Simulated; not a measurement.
## V_C in SiC (F-43m), charge 0

Aim: the structure, spin and electronic states of V_C in SiC (F-43m) with charge 0. The model is a cell of 64 host atoms with 1 C taken out.

Method: plane-wave PAW DFT, r2SCAN; relaxation and single points of a defect supercell.

### Step 1. The starting structure

The cell holds 63 atoms: 32 Si and 31 C. Its edges and angles: a = 8.713 Å, b = 8.713 Å, c = 8.713 Å, α = 90.0°, β = 90.0°, γ = 90.0°. It derives from SiC (space group F-43m). Nearest the centre at fractional (0.375, 0.375, 0.375): Si11 at 1.89 Å, Si18 at 1.89 Å, Si56 at 1.89 Å, Si33 at 1.89 Å, C30 at 3.08 Å, C22 at 3.08 Å, C14 at 3.08 Å, C13 at 3.08 Å.

Known beforehand: the electronic dielectric constant, 7.06, and the static one, 10.43, computed on the host (DFPT, PBEsol, on the r2SCAN cell), and a cell off the functional's own equilibrium shifts the ionic part.

The cell's shortest repeat is 8.7 Å.

### Step 2. Relaxing the atoms, r2SCAN

Random displacements of about 0.05 Å break the site symmetry at the start, so that the relaxation can reach a distorted minimum if there is one. Forces are taken at one point at (¼, ¼, ¼).

Input file q0.relax/input.yaml:

```yaml
crystal:
  lattice:
    - [8.71318497, 0.0, 0.0]
    - [0.0, 0.0, -8.71318497]
    - [0.0, 8.71318497, 0.0]
  atoms:
    - { symbol: Si, position: [0.0, 0.0, 0.0] }
    - { symbol: Si, position: [0.0, 0.25, 0.25] }
    - { symbol: Si, position: [0.25, 0.0, 0.25] }
    - { symbol: Si, position: [0.25, 0.25, 0.0] }
    - { symbol: C, position: [0.125, 0.125, 0.375] }
    - { symbol: C, position: [0.125, 0.375, 0.125] }
    - { symbol: C, position: [0.375, 0.125, 0.125] }
    - { symbol: Si, position: [0.0, 0.0, 0.5] }
    - { symbol: Si, position: [0.0, 0.25, 0.75] }
    - { symbol: Si, position: [0.25, 0.0, 0.75] }
    - { symbol: Si, position: [0.25, 0.25, 0.5] }
    - { symbol: C, position: [0.125, 0.125, 0.875] }
    - { symbol: C, position: [0.125, 0.375, 0.625] }
    - { symbol: C, position: [0.375, 0.125, 0.625] }
    - { symbol: C, position: [0.375, 0.375, 0.875] }
    - { symbol: Si, position: [0.0, 0.5, 0.0] }
    - { symbol: Si, position: [0.0, 0.75, 0.25] }
    - { symbol: Si, position: [0.25, 0.5, 0.25] }
    - { symbol: Si, position: [0.25, 0.75, 0.0] }
    - { symbol: C, position: [0.125, 0.625, 0.375] }
    - { symbol: C, position: [0.125, 0.875, 0.125] }
    - { symbol: C, position: [0.375, 0.625, 0.125] }
    - { symbol: C, position: [0.375, 0.875, 0.375] }
    - { symbol: Si, position: [0.0, 0.5, 0.5] }
    - { symbol: Si, position: [0.0, 0.75, 0.75] }
    - { symbol: Si, position: [0.25, 0.5, 0.75] }
    - { symbol: Si, position: [0.25, 0.75, 0.5] }
    - { symbol: C, position: [0.125, 0.625, 0.875] }
    - { symbol: C, position: [0.125, 0.875, 0.625] }
    - { symbol: C, position: [0.375, 0.625, 0.625] }
    - { symbol: C, position: [0.375, 0.875, 0.875] }
    - { symbol: Si, position: [0.5, 0.0, 0.0] }
    - { symbol: Si, position: [0.5, 0.25, 0.25] }
    - { symbol: Si, position: [0.75, 0.0, 0.25] }
    - { symbol: Si, position: [0.75, 0.25, 0.0] }
    - { symbol: C, position: [0.625, 0.125, 0.375] }
    - { symbol: C, position: [0.625, 0.375, 0.125] }
    - { symbol: C, position: [0.875, 0.125, 0.125] }
    - { symbol: C, position: [0.875, 0.375, 0.375] }
    - { symbol: Si, position: [0.5, 0.0, 0.5] }
    - { symbol: Si, position: [0.5, 0.25, 0.75] }
    - { symbol: Si, position: [0.75, 0.0, 0.75] }
    - { symbol: Si, position: [0.75, 0.25, 0.5] }
    - { symbol: C, position: [0.625, 0.125, 0.875] }
    - { symbol: C, position: [0.625, 0.375, 0.625] }
    - { symbol: C, position: [0.875, 0.125, 0.625] }
    - { symbol: C, position: [0.875, 0.375, 0.875] }
    - { symbol: Si, position: [0.5, 0.5, 0.0] }
    - { symbol: Si, position: [0.5, 0.75, 0.25] }
    - { symbol: Si, position: [0.75, 0.5, 0.25] }
    - { symbol: Si, position: [0.75, 0.75, 0.0] }
    - { symbol: C, position: [0.625, 0.625, 0.375] }
    - { symbol: C, position: [0.625, 0.875, 0.125] }
    - { symbol: C, position: [0.875, 0.625, 0.125] }
    - { symbol: C, position: [0.875, 0.875, 0.375] }
    - { symbol: Si, position: [0.5, 0.5, 0.5] }
    - { symbol: Si, position: [0.5, 0.75, 0.75] }
    - { symbol: Si, position: [0.75, 0.5, 0.75] }
    - { symbol: Si, position: [0.75, 0.75, 0.5] }
    - { symbol: C, position: [0.625, 0.625, 0.875] }
    - { symbol: C, position: [0.625, 0.875, 0.625] }
    - { symbol: C, position: [0.875, 0.625, 0.625] }
    - { symbol: C, position: [0.875, 0.875, 0.875] }
  host:
    repeats: [2, 2, 2]
    atoms:
      - { symbol: Si, position: [0.0, 0.0, 0.0] }
      - { symbol: Si, position: [0.0, 0.5, 0.5] }
      # ... 6 more atoms of the perfect host
basis:
  ecutwfc: 500
  xc_grid: 2
hamiltonian:
  xc: r2scan
  pseudopotentials: { kind: paw, paw: { folder: soft_1 } }
kpoints:
  mp_grid: { grid: [1, 1, 1], shift: [0.25, 0.25, 0.25] }
scf:
  occupations: { method: fixed }
  max_iter: 80
output:
  forces: true
  charged_corrections:
    epsilon: 7.06
    static_epsilon: 10.43
    defect_position: [0.375, 0.375, 0.375]
relax:
  f_tol: 0.02
  max_steps: 80
  random_displacement: { amplitude: 0.05, seed: 3980 }
checkpoint:
  write: "../q0.relax.run"
  compress: false
  write_wavefunctions: true
  write_every: 100000
```

Command:

```
dft run input.yaml --threads 4 --pin off --max-ram 7536MiB --backend cpu --events-out ev --progress --plain --runs-dir out
```

Numbers of over 12 decimals in the logs are rounded to 6 here.

The program printed:

```text
[... repeated set-up lines and file paths are left out, and long positions are rounded to six places ...]
Engine: dft, aarch64-unknown-linux-gnu
Pseudopotentials: kind: paw
Pseudopotential: Si, paw, valence charge 4, recommended cutoff 500 eV (meta_gga), soft_1/Si.paw
Pseudopotential: C, paw, valence charge 4, recommended cutoff 500 eV (meta_gga), soft_1/C.paw
Functional definition: r2SCAN
  parameter k0 = 0.174
  parameter k1 = 0.065
  parameter a1 = 4.9479
  exchange = r2scan_x(k0 = k0, k1 = k1, a1 = a1)
  correlation = r2scan_c
Crystal: 63 atoms, lattice volume = 661.501 Å³
Basis set: ecut = 500 eV, 16831 PW (Γ), exchange–correlation on 128×128×128 points (8 copies of the dense FFT grid, shifted against one another)
Bands: 189, of which v1, the nominal top of the filled ones, is band 126 counted from 1 (125 counted from 0)
Symmetry: 1 space group operations
k-points: 1
Non-local potential: Si, projectors of the file, l = 0: 2, l = 1: 2, l = 2: 1
Non-local potential: C, projectors of the file, l = 0: 2, l = 1: 2, l = 2: 1
PAW form: soft (Blöchl's): semilocal exchange-correlation on the pseudo side does not see the compensation charge
PAW frozen core: Si, regenerated for the run's functional (the file was generated under x = pbe(κ = 0.804, μ = 0.219515), c = pbe(β = 0.066725))
PAW frozen core: C, regenerated for the run's functional (the file was generated under x = pbe(κ = 0.804, μ = 0.219515), c = pbe(β = 0.066725))
PAW one-centre angular grid: Si, 302 points (default); XC on 160 Gauss nodes
PAW one-centre angular grid: C, 302 points (default); XC on 219 of its mesh's 2255 points in the sphere
Initial density: superposition of atomic densities (chi_scale 0.1, normalization cell, long waves kept (reshape's long-wave potential 0.10 eV rms))
Initial wavefunctions: pseudopotential atomic-orbital guess
Functional: x = r2scan, c = r2scan; τ floored in thin density (d = 2e-4 eV/Å³)
SCF iter   1: F=—  HF=-28297.530126 eV  |F-HF|=—  |Δ(HF+E_count)|=         —  Δρ=1.31e-1  dr2=1.42e2  dr2_τ=1.61e1  ethr=3.10e-3  ⟨swp⟩=5.0  Hψ=656  notcnv=0  defer=61
preconditioner: auto → Resta (q_TF=auto, 2.323 Å⁻¹)  ε∞=3.9  [insulator: Δε(μ)=0.254 eV  Ē_g=13.441 eV  n_scr=146 (ndim 8)  ℏωp=22.9 eV  f_vac=0.000  ε∞_Penn≈3.9]
SCF iter   2: F=—  HF=-28262.257385 eV  |F-HF|=—  |Δ(HF+E_count)|=    3.53e1  Δρ=4.82e-2  dr2=1.44e1  dr2_τ=1.62e0  ethr=3.10e-3  ⟨swp⟩=4.0  Hψ=438  notcnv=0  defer=58
SCF iter   3: F=—  HF=-28263.003865 eV  |F-HF|=—  |Δ(HF+E_count)|=   7.46e-1  Δρ=1.87e-2  dr2=1.52e0  dr2_τ=5.00e-2  ethr=3.10e-3  ⟨swp⟩=3.0  Hψ=304  notcnv=0  defer=61
SCF iter   4: F=—  HF=-28263.323874 eV  |F-HF|=—  |Δ(HF+E_count)|=   3.20e-1  Δρ=3.62e-3  dr2=1.75e-1  dr2_τ=4.85e-3  ethr=6.05e-4  ⟨swp⟩=3.0  Hψ=259  notcnv=0  defer=61
SCF iter   5: F=—  HF=-28263.311963 eV  |F-HF|=—  |Δ(HF+E_count)|=   1.19e-2  Δρ=1.74e-3  dr2=3.91e-2  dr2_τ=7.37e-4  ethr=6.94e-5  ⟨swp⟩=3.0  Hψ=169  notcnv=0  defer=61
SCF iter   6: F=—  HF=-28263.310269 eV  |F-HF|=—  |Δ(HF+E_count)|=   1.69e-3  Δρ=5.22e-4  dr2=2.38e-3  dr2_τ=5.65e-5  ethr=1.55e-5  ⟨swp⟩=2.0  Hψ=205  notcnv=0  defer=61
SCF iter   7: F=—  HF=-28263.310842 eV  |F-HF|=—  |Δ(HF+E_count)|=   5.72e-4  Δρ=2.06e-4  dr2=4.50e-4  dr2_τ=8.40e-6  ethr=9.44e-7  ⟨swp⟩=3.0  Hψ=285  notcnv=0  defer=61
SCF iter   8: F=—  HF=-28263.310866 eV  |F-HF|=—  |Δ(HF+E_count)|=   2.41e-5  Δρ=4.33e-5  dr2=1.79e-5  dr2_τ=9.05e-7  ethr=1.78e-7  ⟨swp⟩=3.0  Hψ=252  notcnv=0  defer=61
SCF iter   9: F=-28263.310868 eV  HF=-28263.310868 eV  |F-HF|=1.97e-7  |Δ(HF+E_count)|=   2.36e-6  Δρ=1.11e-5  dr2=1.01e-6  dr2_τ=7.39e-8  ethr=3.97e-9  ⟨swp⟩=5.0  Hψ=541  notcnv=0
SCF 1 converged in 9 iterations: F = -28263.310868 eV  dr2 = 1.01e-6
  greatest PAW one-centre occupation: 0.670 electrons in one spin orbital (limit 2), on the C atom at site 30 (counted from 0), in its partial waves of l = 0
relax step   1: F+E_penalty+E_count = -28263.31086799 eV  Δ(F+E_penalty+E_count) = +0.000e0 eV  max|allowed force component| = 2.088e0 eV/Å  Δτ_max = 0.0000 Å  (9 SCF iters, dr2 threshold 1.00e-5 eV, accepted)
[... the SCF cycles and remarks between the steps are left out from here to the last step ...]
relax step   2: F+E_penalty+E_count = -28265.14453335 eV  Δ(F+E_penalty+E_count) = -1.834e0 eV  max|allowed force component| = 1.088e0 eV/Å  Δτ_max = 0.1142 Å  (6 SCF iters, dr2 threshold 1.00e-4 eV, accepted)
relax step   3: F+E_penalty+E_count = -28265.73924156 eV  Δ(F+E_penalty+E_count) = -5.947e-1 eV  max|allowed force component| = 7.476e-1 eV/Å  Δτ_max = 0.1088 Å  (6 SCF iters, dr2 threshold 7.39e-5 eV, accepted)
relax step   4: F+E_penalty+E_count = -28265.74081530 eV  Δ(F+E_penalty+E_count) = -1.574e-3 eV  max|allowed force component| = 1.107e0 eV/Å  Δτ_max = 0.2000 Å  (6 SCF iters, dr2 threshold 1.00e-4 eV, accepted)
relax step   5: F+E_penalty+E_count = -28265.90434191 eV  Δ(F+E_penalty+E_count) = -1.635e-1 eV  max|allowed force component| = 3.060e-1 eV/Å  Δτ_max = 0.0980 Å  (5 SCF iters, dr2 threshold 1.00e-4 eV, accepted)
relax step   6: F+E_penalty+E_count = -28265.93523334 eV  Δ(F+E_penalty+E_count) = -3.089e-2 eV  max|allowed force component| = 1.233e-1 eV/Å  Δτ_max = 0.0453 Å  (5 SCF iters, dr2 threshold 7.16e-6 eV, accepted)
relax step   7: F+E_penalty+E_count = -28265.94134680 eV  Δ(F+E_penalty+E_count) = -6.113e-3 eV  max|allowed force component| = 4.792e-2 eV/Å  Δτ_max = 0.0220 Å  (5 SCF iters, dr2 threshold 1.16e-6 eV, accepted)
SCF iter   1: F=—  HF=-28265.941670 eV  |F-HF|=—  |Δ(HF+E_count)|=         —  Δρ=3.19e-4  dr2=7.25e-4  dr2_τ=4.89e-4  ethr=3.81e-6  ⟨swp⟩=5.0  Hψ=368  notcnv=0  defer=61
SCF iter   2: F=—  HF=-28265.941656 eV  |F-HF|=—  |Δ(HF+E_count)|=   1.44e-5  Δρ=1.71e-4  dr2=1.70e-4  dr2_τ=2.08e-6  ethr=2.88e-7  ⟨swp⟩=2.0  Hψ=268  notcnv=0  defer=61
SCF iter   3: F=—  HF=-28265.941605 eV  |F-HF|=—  |Δ(HF+E_count)|=   5.07e-5  Δρ=3.50e-5  dr2=6.25e-6  dr2_τ=8.27e-7  ethr=6.75e-8  ⟨swp⟩=2.0  Hψ=238  notcnv=0  defer=59
SCF iter   4: F=—  HF=-28265.942010 eV  |F-HF|=—  |Δ(HF+E_count)|=   4.05e-4  Δρ=8.89e-6  dr2=3.80e-7  dr2_τ=1.61e-8  ethr=2.48e-9  ⟨swp⟩=2.0  Hψ=250  notcnv=0  defer=58
SCF iter   5: F=-28265.942011 eV  HF=-28265.942011 eV  |F-HF|=1.12e-8  |Δ(HF+E_count)|=   2.06e-7  Δρ=1.90e-6  dr2=2.94e-8  dr2_τ=3.50e-9  ethr=3.97e-11  ⟨swp⟩=5.0  Hψ=644  notcnv=0
SCF 8 converged in 5 iterations: F = -28265.942011 eV  dr2 = 2.94e-8
relax step   8: F+E_penalty+E_count = -28265.94201054 eV  Δ(F+E_penalty+E_count) = -6.637e-4 eV  max|allowed force component| = 1.925e-2 eV/Å  Δτ_max = 0.0067 Å  (5 SCF iters, accepted)
NSCF: frozen V_eff on 1 k-points
the band table was solved once a step of the walk had ended and its energy, with any forces and stress, was formed, with the checks that follow a solve (1084 applications of the Hamiltonian). They found nothing against the state; [...]
iter 1 solved again at ethr=1.17e-11 eV; its pass at ethr=3.10e-3 eV (dr2=2.96e-8 eV) is discarded
SCF iter   1: F=—  HF=-28265.942011 eV  |F-HF|=—  |Δ(HF+E_count)|=         —  Δρ=1.90e-6  dr2=2.94e-8  dr2_τ=3.50e-9  ethr=1.17e-11  ⟨swp⟩=1.0  Hψ=527  notcnv=0
SCF iter   2: F=-28265.942011 eV  HF=-28265.942011 eV  |F-HF|=2.31e-9  |Δ(HF+E_count)|=   1.06e-9  Δρ=7.80e-7  dr2=3.74e-9  dr2_τ=3.24e-10  ethr=1.16e-11  ⟨swp⟩=4.0  Hψ=444  notcnv=0
SCF 9 converged in 2 iterations: F = -28265.942011 eV  dr2 = 3.74e-9
NSCF: frozen V_eff on 1 k-points
the band table was solved once a step of the walk had ended and its energy, with any forces and stress, was formed, with the checks that follow a solve (676 applications of the Hamiltonian). They found nothing against the state; [...]
SCF converged after 2 iterations
Free energy (F): -28265.942011 eV
Harris-Foulkes:  -28265.942011 eV  (|F-HF|=2.31e-9)
Internal energy: -28265.942011 eV  (E = F + TS)
E sigma→0 (E₀):  -28265.942011 eV
Fermi energy:    10.479167 eV
--- Per-component energies (eV) ---
  E_band       = 784.337170
  E_kinetic    = 4179.309049
  E_local      = -3078.675705  (includes V_loc(G=0)·N_el)
  E_nonlocal   = 1384.638970
  E_hartree    = 1058.484519
  E_xc         = -3193.788497
  E_vxc        = -3698.325377  (∫ρ·V_xc dr)
  E_paw        = -19735.007783  (= ΣΔE_a)
  E_vpaw       = -291.391541  (= ΣTr[D̂ρ^β])
  E_aug_tail   = 0.000473  (compensation charges beyond the density's cutoff)
  E_vtau       = 171.811939  (kinetic-family band-sum trace: ∫τ·v_τ [+ j·A + Jᵃ·Aᵃ] dr)
  E_ewald      = -8877.689188
  E_core_change = -3.213850  (= ΣΔE_core)
  E_smearing   = -0.000000  (= −TS)
  E_closure    = -0.000000  (closes the sum)
  Σ components = -28265.942011   (vs F -28265.942011, Δ=0.00e0)
--- Forces (eV/Å), atoms counted from 1 ---
  atom   1  Si     0.00010010     0.00144131    -0.00251561
  atom   2  Si    -0.00073579     0.00030262     0.00048752
  [... 2 atoms left out ...]
  atom   5  C     -0.00544163     0.00142835     0.00216347
  atom   6  C      0.00547668     0.00939215    -0.01020549
  [... 4 atoms left out ...]
  atom  11  Si     0.01931295    -0.00787883    -0.00215262
  [... 1 atom left out ...]
  atom  13  C     -0.00506575     0.00075447    -0.00308615
  atom  14  C      0.00345012     0.00628301    -0.00091675
  [... 3 atoms left out ...]
  atom  18  Si    -0.00743990    -0.01337073    -0.00236538
  [... 3 atoms left out ...]
  atom  22  C     -0.00057375     0.00660400     0.00759247
  [... 7 atoms left out ...]
  atom  30  C     -0.00113490    -0.00336139    -0.00277088
  [... 2 atoms left out ...]
  atom  33  Si    -0.01599159     0.01192627     0.00382675
  [... 22 atoms left out ...]
  atom  56  Si     0.00286654     0.00283006     0.00589636
  [... 7 atoms left out ...]
  max |Σ_I F_I| component: 3.12e-3 eV/Å
--- Band table (eV) ---
  k-point 0: bands = ["-6.5822", "-5.7997", "-5.7873", "-5.6760", [... 181 left out ...] "17.8297", "17.8690", "17.9249", "17.9615"]
--- Relaxed structure (8 steps of the walk, 8 accepted, 0 SCFs on fresh bases) ---
  F+E_penalty+E_count = -28265.94201054 eV   max|allowed force component| = 1.925e-2 eV/Å
  atoms:
    - { symbol: Si, position: [-0.000638, 0.000393, -0.000676] }
    - { symbol: Si, position: [0.001513, 0.250615, 0.250591] }
    [... 2 atoms left out ...]
    - { symbol: C, position: [0.120780, 0.118357, 0.371945] }
    - { symbol: C, position: [0.133873, 0.377100, 0.133839] }
    [... 4 atoms left out ...]
    - { symbol: Si, position: [0.257280, 0.235267, 0.486882] }
    [... 1 atom left out ...]
    - { symbol: C, position: [0.132672, 0.372889, 0.616008] }
    - { symbol: C, position: [0.376259, 0.120909, 0.625411] }
    [... 3 atoms left out ...]
    - { symbol: Si, position: [0.265212, 0.511471, 0.265210] }
    [... 3 atoms left out ...]
    - { symbol: C, position: [0.377790, 0.628123, 0.123627] }
    [... 7 atoms left out ...]
    - { symbol: C, position: [0.372724, 0.631274, 0.628365] }
    [... 2 atoms left out ...]
    - { symbol: Si, position: [0.486951, 0.235319, 0.257301] }
    [... 22 atoms left out ...]
    - { symbol: Si, position: [0.488291, 0.517200, 0.488259] }
    [... 7 atoms left out ...]
```

It took 72 s on 4 threads of Arm Neoverse V1, shared host; peak memory 1.3 GiB.

Relaxation path:

| step | energy less that of the first step (eV) | largest force component (eV/Å) |
| --- | --- | --- |
| 1 | 0.0000 | 2.0885 |
| 2 | -1.8337 | 1.0877 |
| 3 | -2.4284 | 0.7476 |
| 4 | -2.4299 | 1.1065 |
| 5 | -2.5935 | 0.3060 |
| 6 | -2.6244 | 0.1233 |
| 7 | -2.6305 | 0.0479 |
| 8 | -2.6311 | 0.0193 |

The atoms that moved most (Å, from the sites as typed, ahead of the random displacement, the mean shift of all atoms taken out):

| atom | dx | dy | dz | length |
| --- | --- | --- | --- | --- |
| Si18 | 0.136 | 0.136 | -0.101 | 0.217 |
| Si56 | -0.099 | -0.099 | -0.151 | 0.206 |
| Si11 | 0.067 | -0.111 | 0.127 | 0.181 |
| Si33 | -0.111 | 0.067 | 0.126 | 0.181 |
| C6 | 0.080 | 0.080 | -0.020 | 0.115 |
| C45 | -0.076 | -0.076 | -0.027 | 0.110 |
| C13 | 0.070 | -0.075 | 0.017 | 0.104 |
| C37 | -0.075 | 0.070 | 0.017 | 0.104 |

The largest force component ends at 0.0193 eV/Å, within the tolerance of 0.02 eV/Å. The energy fell by 2.63 eV, counted from the randomly displaced start.

The atoms nearest to the centre after the run:

| atom | distance (Å) |
| --- | --- |
| Si18 | 1.801 |
| Si56 | 1.866 |
| Si33 | 1.867 |
| Si11 | 1.867 |
| C45 | 2.969 |
| C6 | 2.972 |
| C13 | 2.978 |
| C37 | 2.978 |

(Continued in part 2 of 2.)

[Logs are printed without paths, hosts, clocks, repeated set-up lines and the standing remarks that a program may print on its own settings, such as how far it seeks lower states.]

[Hosts, paths, dates, database ids (printed as entryN), source tags and the programs' standing remarks are cut or masked in the printed files.]

[A defect's name tells the site on which it was built; relaxed atoms can leave that site.]

[For some hosts the program warned that the k-mesh of the response run may be too coarse for force constants and the static dielectric constant; such warnings are not shown here.]
